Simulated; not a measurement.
**Fermi-contact shifts in LiMnPO4**

How far does Mn shift the 7Li, 31P and 17O resonances of LiMnPO4 at 340 K?

Main program and level: unnamed code; DFT, PBEsol+U, plane-wave PAW, default files (PAW set soft_2), collinear spin, scalar-relativistic.

## 1. Set-up

It takes space group Pbcn (No. 60, orthorhombic). Conventional cell: a = 4.401 Å, b = 14.705 Å, c = 4.862 Å, α = 90.00°, β = 90.00°, γ = 90.00°. Nearest to Mn lie 6 O at 2.05 to 2.50 Å. Nearest to P lie 4 O at 1.55 to 1.56 Å. Nearest to O lie 1 P at 1.55 Å and 2 Mn at 2.05 to 2.30 Å. O has 1 P at 1.56 Å and 2 Li at 1.99 to 2.06 Å and 1 Mn at 2.50 Å nearest. Nearest to Li lie 4 O at 1.99 to 2.06 Å. Farther neighbours and most contacts between anions are not listed.

The cell is a computed entry of the Materials Project; it need not be the form that is stable at ambient conditions. The atoms were relaxed beforehand at this level of theory at fixed cell, with all moments parallel.

## 2. Saturated spin state

With all Mn moments parallel, the spin density at each nucleus is that of the fully magnetised paramagnet. A Hubbard U holds the open shell closer to the ion than the plain functional does, which changes how much spin reaches the ligands.

Input file input.yaml:

```yaml
crystal:
  lattice:
    - [4.400971, 0.0, 0.0]
    - [0.0, 14.704735, 0.0]
    - [0.0, 0.0, 4.861678]
  atoms:
    - { symbol: Mn, position: [0.5, 0.4297490971, 0.75], spin: 5.0 }
    - { symbol: Mn, position: [0.0, 0.0702509029, 0.25], spin: 5.0 }
    - { symbol: Mn, position: [0.5, 0.5702509029, 0.25], spin: 5.0 }
    - { symbol: Mn, position: [0.0, 0.9297490971, 0.75], spin: 5.0 }
    - { symbol: P, position: [0.5, 0.1132753915, 0.75] }
    - { symbol: P, position: [0.5, 0.8867246085, 0.25] }
    - { symbol: P, position: [0.0, 0.6132753915, 0.75] }
    - { symbol: P, position: [0.0, 0.3867246085, 0.25] }
    - { symbol: O, position: [0.2665002275, 0.9461004616, 0.0923799572] }
    - { symbol: O, position: [0.2665002275, 0.0538995384, 0.5923799572] }
    - { symbol: O, position: [0.2334997725, 0.4461004616, 0.0923799572] }
    - { symbol: O, position: [0.2334997725, 0.5538995384, 0.5923799572] }
    - { symbol: O, position: [0.7665002275, 0.5538995384, 0.9076200428] }
    - { symbol: O, position: [0.7665002275, 0.4461004616, 0.4076200428] }
    - { symbol: O, position: [0.7334997725, 0.9461004616, 0.4076200428] }
    - { symbol: O, position: [0.7334997725, 0.0538995384, 0.9076200428] }
    - { symbol: O, position: [0.1809020553, 0.6728163429, 0.9601757067] }
    - { symbol: O, position: [0.1809020553, 0.3271836571, 0.4601757067] }
    - { symbol: O, position: [0.3190979447, 0.8271836571, 0.4601757067] }
    - { symbol: O, position: [0.3190979447, 0.1728163429, 0.9601757067] }
    - { symbol: O, position: [0.6809020553, 0.8271836571, 0.0398242933] }
    - { symbol: O, position: [0.6809020553, 0.1728163429, 0.5398242933] }
    - { symbol: O, position: [0.8190979447, 0.6728163429, 0.5398242933] }
    - { symbol: O, position: [0.8190979447, 0.3271836571, 0.0398242933] }
    - { symbol: Li, position: [0.5, 0.7487456522, 0.75] }
    - { symbol: Li, position: [0.5, 0.2512543478, 0.25] }
    - { symbol: Li, position: [0.0, 0.7512543478, 0.25] }
    - { symbol: Li, position: [0.0, 0.2487456522, 0.75] }
magnetization:
  spin_polarized: true
kpoints:
  mp_grid: { grid: [5, 2, 4] }
scf:
  lower_state_search: "off"
  occupations: { method: fermi_dirac, width: 0.02 }
hamiltonian:
  xc: pbesol
  hubbard: [{ species: Mn, l: d, u_eff: 3.9 }]
output:
  efg:
    contact_densities: true
    quadrupole_moments_barn: { Mn: 0.33, O: -0.02558, Li: -0.0401 }
  forces: false
  write_density: true
  write_potential: true
  elf: true
  volumetric_format: npy
```

The run is started by

```console
dft run input.yaml --threads 8 --pin off --max-ram 16384MiB --backend cpu --events-out ev --progress --plain --runs-dir out
```

Numbers of over 12 decimals in the logs are rounded to 6 here.

The log of the run:

```text
[a pick of lines, long numbers rounded; other set-up, energy and force rows are left out]
Functional definition: PBEsol
Crystal: 28 atoms, lattice volume = 314.624 Å³
Basis set: ecut = 420 eV, 6135 PW (Γ)
Symmetry: 8 space group operations
Magnetic group: BNS 60.417 (UNI 515), of the structure as read, at distance tolerance 6.8e-5 Å
k-points: 18 of 40
Functional: x = pbesol(κ = 0.804, μ = 0.123457), c = pbesol(β = 0.046)
SCF iter   1: F=—  HF=-28263.703613 eV  |F-HF|=—  |Δ(HF+E_count)|=         —  Δρ=2.44e-1 (↑8.89e-2 ↓2.44e-1)  dr2=3.95e2  dr2_m=1.95e1  M=12.211 μB ∫|m|=12.213 μB  β_m=0.30  ethr=3.10e-3  ⟨swp⟩=6.6  Hψ=20721  notcnv=0  defer=211
preconditioner: auto → Kerker (q_TF=auto, 2.504 Å⁻¹)  [metal: Δε(μ)=0.009 eV  Ē_g=14.050 eV  σ=0.020 eV  W_gap=0.11  n_scr=78 (ndim 8)  ℏωp=25.5 eV  f_vac=0.000  D(μ)=27.16/eV (n_scr^D=328)]
SCF iter   2: F=—  HF=-28240.750079 eV  |F-HF|=—  |Δ(HF+E_count)|=    2.30e1  Δρ=4.56e-2 (↑4.53e-2 ↓4.56e-2)  dr2=2.22e1  dr2_m=1.77e-1  M=20.000 μB ∫|m|=20.002 μB  β_m=0.30  ethr=3.10e-3  ⟨swp⟩=4.4  Hψ=11101  notcnv=0  defer=893
preconditioner: auto → Resta (q_TF=auto, 2.504 Å⁻¹)  ε∞=3.9  [insulator: Δε(μ)=3.726 eV  Ē_g=14.926 eV  σ=0.020 eV  W_gap=1.00  n_scr=78 (ndim 8)  ℏωp=25.5 eV  f_vac=0.000  D(μ)=0.00/eV (n_scr^D=0)  ε∞_Penn≈3.9]
SCF iter   3: F=—  HF=-28236.108404 eV  |F-HF|=—  |Δ(HF+E_count)|=    4.64e0  Δρ=2.49e-2 (↑2.44e-2 ↓2.49e-2)  dr2=6.45e0  dr2_m=1.19e-1  M=20.000 μB ∫|m|=20.004 μB  β_m=0.30  ethr=3.10e-3  ⟨swp⟩=2.5  Hψ=8639  notcnv=0  defer=897
SCF iter   4: F=—  HF=-28235.313886 eV  |F-HF|=—  |Δ(HF+E_count)|=   7.95e-1  Δρ=1.65e-2 (↑1.61e-2 ↓1.65e-2)  dr2=2.52e0  dr2_m=7.19e-2  M=20.000 μB ∫|m|=20.007 μB  β_m=0.52  ethr=3.10e-3  ⟨swp⟩=2.9  Hψ=7149  notcnv=0  defer=898
SCF iter   5: F=—  HF=-28235.375129 eV  |F-HF|=—  |Δ(HF+E_count)|=   6.12e-2  Δρ=5.63e-3 (↑5.15e-3 ↓5.63e-3)  dr2=2.46e-1  dr2_m=4.12e-3  M=20.000 μB ∫|m|=20.019 μB  β_m=0.62  ethr=1.34e-3  ⟨swp⟩=3.6  Hψ=7107  notcnv=0  defer=898
SCF iter   6: F=—  HF=-28235.483413 eV  |F-HF|=—  |Δ(HF+E_count)|=   1.08e-1  Δρ=1.48e-3 (↑1.48e-3 ↓1.24e-3)  dr2=2.20e-2  dr2_m=5.14e-4  M=20.000 μB ∫|m|=20.027 μB  β_m=0.81  ethr=1.31e-4  ⟨swp⟩=3.5  Hψ=7804  notcnv=0  defer=898
SCF iter   7: F=—  HF=-28235.493466 eV  |F-HF|=—  |Δ(HF+E_count)|=   1.01e-2  Δρ=7.30e-4 (↑7.30e-4 ↓6.93e-4)  dr2=4.92e-3  dr2_m=9.24e-6  M=20.000 μB ∫|m|=20.028 μB  β_m=0.74  ethr=1.17e-5  ⟨swp⟩=3.1  Hψ=7101  notcnv=0  defer=898
SCF iter   8: F=—  HF=-28235.493515 eV  |F-HF|=—  |Δ(HF+E_count)|=   4.90e-5  Δρ=2.66e-4 (↑2.66e-4 ↓2.54e-4)  dr2=8.19e-4  dr2_m=4.21e-6  M=20.000 μB ∫|m|=20.028 μB  β_m=0.83  ethr=2.62e-6  ⟨swp⟩=2.3  Hψ=6650  notcnv=0  defer=898
SCF iter   9: F=—  HF=-28235.494059 eV  |F-HF|=—  |Δ(HF+E_count)|=   5.45e-4  Δρ=1.02e-4 (↑1.02e-4 ↓7.70e-5)  dr2=9.54e-5  dr2_m=1.46e-6  M=20.000 μB ∫|m|=20.028 μB  β_m=0.80  ethr=4.36e-7  ⟨swp⟩=2.3  Hψ=6543  notcnv=0  defer=898
SCF iter  10: F=—  HF=-28235.493879 eV  |F-HF|=—  |Δ(HF+E_count)|=   1.81e-4  Δρ=4.90e-5 (↑4.90e-5 ↓1.92e-5)  dr2=7.10e-6  dr2_m=1.80e-6  M=20.000 μB ∫|m|=20.028 μB  β_m=0.74  ethr=5.07e-8  ⟨swp⟩=2.0  Hψ=7931  notcnv=0  defer=898
SCF iter  11: F=—  HF=-28235.493883 eV  |F-HF|=—  |Δ(HF+E_count)|=   3.98e-6  Δρ=9.93e-6 (↑9.93e-6 ↓6.47e-6)  dr2=6.53e-7  dr2_m=7.07e-8  M=20.000 μB ∫|m|=20.028 μB  β_m=0.87  ethr=3.78e-9  ⟨swp⟩=2.4  Hψ=7355  notcnv=0  defer=898
SCF iter  12: F=-28235.493884 eV  HF=-28235.493884 eV  |F-HF|=3.53e-8  |Δ(HF+E_count)|=   8.79e-7  Δρ=1.65e-6 (↑1.48e-6 ↓1.65e-6)  dr2=4.21e-8  dr2_m=2.29e-10  M=20.000 μB ∫|m|=20.028 μB  ethr=5.32e-11  ⟨swp⟩=14.9  Hψ=26535  notcnv=0
SCF 1 converged in 12 iterations: F = -28235.493884 eV  dr2 = 4.21e-8
SCF converged after 12 iterations
Magnetization: 20.0000 μB (104.0000 up, 84.0000 down)
Absolute magnetization: 20.0292 μB (∫|ρ↑−ρ↓|, with the PAW one-centre terms)
Per-site moments (μB) at R_I (Å): [(4.118782, 0.845787), (4.118782, 0.845787), (4.118782, 0.845787), (4.118782, 0.845787), (0.0067865, 0.639780), (0.0067865, 0.639780), (0.0067865, 0.639780), (0.0067865, 0.639780), (0.028140, 0.639780), (0.028140, 0.639780), (0.028140, 0.639780), (0.028140, 0.639780), (0.028140, 0.639780), (0.028140, 0.639780), (0.028140, 0.639780), (0.028140, 0.639780), (0.015230, 0.644939), (0.015230, 0.644939), (0.015230, 0.644939), (0.015230, 0.644939), (0.015230, 0.644939), (0.015230, 0.644939), (0.015230, 0.644939), (0.015230, 0.644939), (0.000245209, 0.819783), (0.000245209, 0.819783), (0.000245209, 0.819783), (0.000245209, 0.819783)]
Free energy (F): -28235.493884 eV
Fermi energy:    7.550761 eV
--- PAW observables at the nuclei: V_zz in 10²¹ V/m², potentials from the cell's mean, atoms counted from 1 ---
  atom   1  Mn V_zz =    -8.150099   η = 0.0406   by run symmetry: allowed   C_q = -65.0326 MHz
            electrostatic potential = -3025.750349 V   contact ρ = 87573.400856 e/Å³   contact ρ_s (e/Å³): all electrons -3.529386, valence +6.428501
  atom   2  Mn V_zz =    -8.150099   η = 0.0406   by run symmetry: allowed   C_q = -65.0326 MHz
            electrostatic potential = -3025.750349 V   contact ρ = 87573.400856 e/Å³   contact ρ_s (e/Å³): all electrons -3.529386, valence +6.428501
[...]
electrostatic potential = -620.884234 V   contact ρ = 2142.122901 e/Å³   contact ρ_s (e/Å³): all electrons +0.669225, valence +0.707355
  atom  11  O  V_zz =    +9.733798   η = 0.6419   by run symmetry: allowed   C_q = -6.0206 MHz
            electrostatic potential = -620.884234 V   contact ρ = 2142.122901 e/Å³   contact ρ_s (e/Å³): all electrons +0.669225, valence +0.707355
  atom  12  O  V_zz =    +9.733798   η = 0.6419   by run symmetry: allowed   C_q = -6.0206 MHz
            electrostatic potential = -620.884234 V   contact ρ = 2142.122901 e/Å³   contact ρ_s (e/Å³): all electrons +0.669225, valence +0.707355
  atom  13  O  V_zz =    +9.733798   η = 0.6419   by run symmetry: allowed   C_q = -6.0206 MHz
            electrostatic potential = -620.884234 V   contact ρ = 2142.122901 e/Å³   contact ρ_s (e/Å³): all electrons +0.669225, valence +0.707355
  atom  14  O  V_zz =    +9.733798   η = 0.6419   by run symmetry: allowed   C_q = -6.0206 MHz
            electrostatic potential = -620.884234 V   contact ρ = 2142.122901 e/Å³   contact ρ_s (e/Å³): all electrons +0.669225, valence +0.707355
  atom  15  O  V_zz =    +9.733798   η = 0.6419   by run symmetry: allowed   C_q = -6.0206 MHz
            electrostatic potential = -620.884234 V   contact ρ = 2142.122901 e/Å³   contact ρ_s (e/Å³): all electrons +0.669225, valence +0.707355
  atom  16  O  V_zz =    +9.733798   η = 0.6419   by run symmetry: allowed   C_q = -6.0206 MHz
            electrostatic potential = -620.884234 V   contact ρ = 2142.122901 e/Å³   contact ρ_s (e/Å³): all electrons +0.669225, valence +0.707355
  atom  17  O  V_zz =    +8.334409   η = 0.2895   by run symmetry: allowed   C_q = -5.1550 MHz
            electrostatic potential = -620.866455 V   contact ρ = 2142.752818 e/Å³   contact ρ_s (e/Å³): all electrons +0.283786, valence +0.307806
  atom  18  O  V_zz =    +8.334409   η = 0.2895   by run symmetry: allowed   C_q = -5.1550 MHz
            electrostatic potential = -620.866455 V   contact ρ = 2142.752818 e/Å³   contact ρ_s (e/Å³): all electrons +0.283786, valence +0.307806
  atom  19  O  V_zz =    +8.334409   η = 0.2895   by run symmetry: allowed   C_q = -5.1550 MHz
            electrostatic potential = -620.866455 V   contact ρ = 2142.752818 e/Å³   contact ρ_s (e/Å³): all electrons +0.283786, valence +0.307806
  atom  20  O  V_zz =    +8.334409   η = 0.2895   by run symmetry: allowed   C_q = -5.1550 MHz
            electrostatic potential = -620.866455 V   contact ρ = 2142.752818 e/Å³   contact ρ_s (e/Å³): all electrons +0.283786, valence +0.307806
  atom  21  O  V_zz =    +8.334409   η = 0.2895   by run symmetry: allowed   C_q = -5.1550 MHz
            electrostatic potential = -620.866455 V   contact ρ = 2142.752818 e/Å³   contact ρ_s (e/Å³): all electrons +0.283786, valence +0.307806
  atom  22  O  V_zz =    +8.334409   η = 0.2895   by run symmetry: allowed   C_q = -5.1550 MHz
            electrostatic potential = -620.866455 V   contact ρ = 2142.752818 e/Å³   contact ρ_s (e/Å³): all electrons +0.283786, valence +0.307806
  atom  23  O  V_zz =    +8.334409   η = 0.2895   by run symmetry: allowed   C_q = -5.1550 MHz
            electrostatic potential = -620.866455 V   contact ρ = 2142.752818 e/Å³   contact ρ_s (e/Å³): all electrons +0.283786, valence +0.307806
  atom  24  O  V_zz =    +8.334409   η = 0.2895   by run symmetry: allowed   C_q = -5.1550 MHz
            electrostatic potential = -620.866455 V   contact ρ = 2142.752818 e/Å³   contact ρ_s (e/Å³): all electrons +0.283786, valence +0.307806
  atom  25  Li V_zz =    -0.071472   η = 0.9524   by run symmetry: allowed   C_q = +0.0693 MHz
            electrostatic potential = -169.228114 V   contact ρ = 92.986854 e/Å³   contact ρ_s (e/Å³): all electrons +0.000426, valence +0.000433
  atom  26  Li V_zz =    -0.071472   η = 0.9524   by run symmetry: allowed   C_q = +0.0693 MHz
            electrostatic potential = -169.228114 V   contact ρ = 92.986854 e/Å³   contact ρ_s (e/Å³): all electrons +0.000426, valence +0.000433
  atom  27  Li V_zz =    -0.071472   η = 0.9524   by run symmetry: allowed   C_q = +0.0693 MHz
            electrostatic potential = -169.228114 V   contact ρ = 92.986854 e/Å³   contact ρ_s (e/Å³): all electrons +0.000426, valence +0.000433
  atom  28  Li V_zz =    -0.071472   η = 0.9524   by run symmetry: allowed   C_q = +0.0693 MHz
            electrostatic potential = -169.228114 V   contact ρ = 92.986854 e/Å³   contact ρ_s (e/Å³): all electrons +0.000426, valence +0.000433
--- Band table (eV; the first three rows and the last of 36) ---
  k-point 0 ↑: bands = ["-74.2543", "-74.2543", "-74.2526", "-74.2526", "-43.1853", "-43.1853", "-43.1752", "-43.1752", "-43.1628", "-43.1628", "-43.1579", "-43.1579", "-43.0515", "-43.0515", "-43.0442", "-43.0442", "-36.8725", "-36.8725", "-36.8637", "-36.8637", "-14.9710", "-14.9388", "-14.7143", "-14.6736", "-12.3497", "-12.2909", "-12.2872", "-12.2659", "-12.2526", "-12.2509", "-12.1421", "-12.1395", "-12.1176",  [...]
  k-point 1 ↑: bands = ["-74.2541", "-74.2541", "-74.2529", "-74.2529", "-43.1844", "-43.1843", "-43.1776", "-43.1776", "-43.1613", "-43.1613", "-43.1582", "-43.1582", "-43.0504", "-43.0504", "-43.0452", "-43.0452", "-36.8712", "-36.8712", "-36.8650", "-36.8650", "-14.8982", "-14.8732", "-14.7108", "-14.6826", "-12.3900", "-12.3774", "-12.3596", "-12.3546", "-12.2007", "-12.1852", "-12.1617", "-12.1569", "-12.1314",  [...]
  k-point 2 ↑: bands = ["-74.2535", "-74.2535", "-74.2535", "-74.2535", "-43.1815", "-43.1815", "-43.1815", "-43.1815", "-43.1592", "-43.1592", "-43.1592", "-43.1592", "-43.0478", "-43.0478", "-43.0478", "-43.0478", "-36.8681", "-36.8681", "-36.8681", "-36.8681", "-14.7572", "-14.7572", "-14.7558", "-14.7558", "-12.4384", "-12.4384", "-12.4216", "-12.4216", "-12.1880", "-12.1880", "-12.1728", "-12.1728", "-12.1077",  [...]
  k-point 17 ↓: bands = ["-69.2381", "-69.2381", "-69.2381", "-69.2381", "-38.2557", "-38.2557", "-38.2557", "-38.2557", "-38.2284", "-38.2284", "-38.2284", "-38.2284", "-38.1133", "-38.1133", "-38.1133", "-38.1133", "-36.8677", "-36.8677", "-36.8677", "-36.8677", "-14.5939", "-14.5939", "-14.5825", "-14.5825", "-12.4119", "-12.4119", "-12.3574", "-12.3574", "-12.1752", "-12.1752", "-12.1463", "-12.1463", "-12.0694", [...]
Occupation matrices written to <dir>
```

Run time: 18 s. Hardware: 8 threads of Intel Xeon 6975P-C (Granite Rapids), shared host; peak memory 2.8 GiB.

The cell holds 20.00 μB on 4 Mn, so S = 2.50. The contact field is B = (2μ₀/3) μB ρ_s, 7.769 T for 1 e/Å³, and A_iso = γB/(2πS) sums over all ions. The valence part leaves out the polarisation of the shells that the files keep in the core (H has none; for Li and Na most or all inner electrons count as valence):

| site | atom | atoms in cell | links to Mn | field (T) | valence part (T) | A_iso (MHz) |
| --- | --- | --- | --- | --- | --- | --- |
| Li | 25 | 4 | 4 Mn through links of 100 to 103° (4) | 0.00331 | 0.00337 | 0.0219 |
| P | 5 | 4 | 6 Mn through links of 108° (2) and 128 to 136° (4) | 3.15 | 3.09 | 21.7 |
| O(1) | 9 | 8 | bonded to 2 Mn at 2.05 to 2.30 Å | 5.20 | 5.50 | -12.0 |
| O(2) | 17 | 8 | bonded to 1 Mn at 2.50 Å | 2.20 | 2.39 | -5.09 |

Spin density in the bc plane at fractional x = 0.000, with atoms of Mn and P and Li within 0.2 Å of it.

Ten even steps from '0' (0.0 e/Å³) to '9' (7.9 e/Å³), each cell a mean:
```
000000000000000000000000000000000000000000
000000000000000000000000000000000000001210
000000000000000000000000000000000000015830
000000000000000000000000000000000000015830
000000000000000000000000000000000000001210
000000000000000000000000000000000000000000
000000000000000000000000000000000000000000
000000000000000000000000000000000000000000
013510000000000000000000000000000000000000
017930000000000000000000000000000000000000
013410000000000000000000000000000000000000
000000000000000000000000000000000000000000
000000000000000000000000000000000000000000
```
Columns run along b (14.7 Å), rows up along c (4.9 Å). Atoms in or near the plane, at fractional coordinates: Mn at (0.07, 0.25), Mn at (0.93, 0.75), P at (0.61, 0.75), P at (0.39, 0.25), Li at (0.75, 0.25), Li at (0.25, 0.75).

## 3. Reversing single moments

Above the ordering point the moments are not free: their couplings set the Weiss constant, which scales every shift. Reversing one ion measures these couplings, and shows at once how much of each shift that ion sends.

input.yaml: that of step 2 with these lines changed.

```diff
@@ -6,6 +6,6 @@
   atoms:
-    - { symbol: Mn, position: [0.5, 0.4297490971, 0.75], spin: 5.0 }
-    - { symbol: Mn, position: [0.0, 0.0702509029, 0.25], spin: 5.0 }
-    - { symbol: Mn, position: [0.5, 0.5702509029, 0.25], spin: 5.0 }
-    - { symbol: Mn, position: [0.0, 0.9297490971, 0.75], spin: 5.0 }
+    - { symbol: Mn, position: [0.5, 0.4297490971, 0.75], spin: -4.1 }
+    - { symbol: Mn, position: [0.0, 0.0702509029, 0.25], spin: 4.1 }
+    - { symbol: Mn, position: [0.5, 0.5702509029, 0.25], spin: 4.1 }
+    - { symbol: Mn, position: [0.0, 0.9297490971, 0.75], spin: 4.1 }
     - { symbol: P, position: [0.5, 0.1132753915, 0.75] }
@@ -49,5 +49 @@
   forces: false
-  write_density: true
-  write_potential: true
-  elf: true
-  volumetric_format: npy
```

The log of the run:

```text
[a pick of lines, long numbers rounded; other set-up, energy and force rows are left out]
[...]
atom   1  Mn V_zz =    -8.124699   η = 0.0428   by run symmetry: allowed   C_q = -64.8299 MHz
[...]
atom   2  Mn V_zz =    -8.150235   η = 0.0407   by run symmetry: allowed   C_q = -65.0337 MHz
[...]
atom   3  Mn V_zz =    -8.124609   η = 0.0427   by run symmetry: allowed   C_q = -64.8292 MHz
[...]
atom   4  Mn V_zz =    -8.150047   η = 0.0407   by run symmetry: allowed   C_q = -65.0322 MHz
[...]
atom   5  P  V_zz =    +0.787129   η = 0.8118   by run symmetry: allowed
[...]
atom   6  P  V_zz =    +0.786991   η = 0.8120   by run symmetry: allowed
[...]
atom   7  P  V_zz =    +0.783990   η = 0.8138   by run symmetry: allowed
[...]
atom   8  P  V_zz =    +0.784134   η = 0.8137   by run symmetry: allowed
[...]
atom   9  O  V_zz =    +9.733844   η = 0.6419   by run symmetry: allowed   C_q = -6.0206 MHz
[...]
atom  14  O  V_zz =    +9.738643   η = 0.6414   by run symmetry: allowed   C_q = -6.0236 MHz
[...]
atom  15  O  V_zz =    +9.733844   η = 0.6419   by run symmetry: allowed   C_q = -6.0206 MHz
[...]
atom  16  O  V_zz =    +9.733884   η = 0.6419   by run symmetry: allowed   C_q = -6.0206 MHz
[...]
atom  21  O  V_zz =    +8.334465   η = 0.2895   by run symmetry: allowed   C_q = -5.1550 MHz
[...]
atom  22  O  V_zz =    +8.334117   η = 0.2897   by run symmetry: allowed   C_q = -5.1548 MHz
[...]
atom  23  O  V_zz =    +8.331438   η = 0.2907   by run symmetry: allowed   C_q = -5.1532 MHz
[...]
atom  24  O  V_zz =    +8.331060   η = 0.2909   by run symmetry: allowed   C_q = -5.1529 MHz
[...]
atom  25  Li V_zz =    -0.071490   η = 0.9524   by run symmetry: allowed   C_q = +0.0693 MHz
[...]
atom  26  Li V_zz =    -0.071488   η = 0.9521   by run symmetry: allowed   C_q = +0.0693 MHz
[...]
atom  27  Li V_zz =    -0.071453   η = 0.9526   by run symmetry: allowed   C_q = +0.0693 MHz
[...]
atom  28  Li V_zz =    -0.071455   η = 0.9523   by run symmetry: allowed   C_q = +0.0693 MHz
[...]
Occupation matrices written to <dir>
```

Wall time 30 s (8 threads); peak memory 2.9 GiB; 3.7 min of CPU time.

(Continued in part 2 of 2.)

[Logs are printed without paths, hosts, clocks, repeated set-up lines and the standing remarks that a program may print on its own settings, such as how far it seeks lower states.]

[Hosts, paths, dates, database ids (printed as entryN), source tags and the programs' standing remarks are cut or masked in the printed files.]
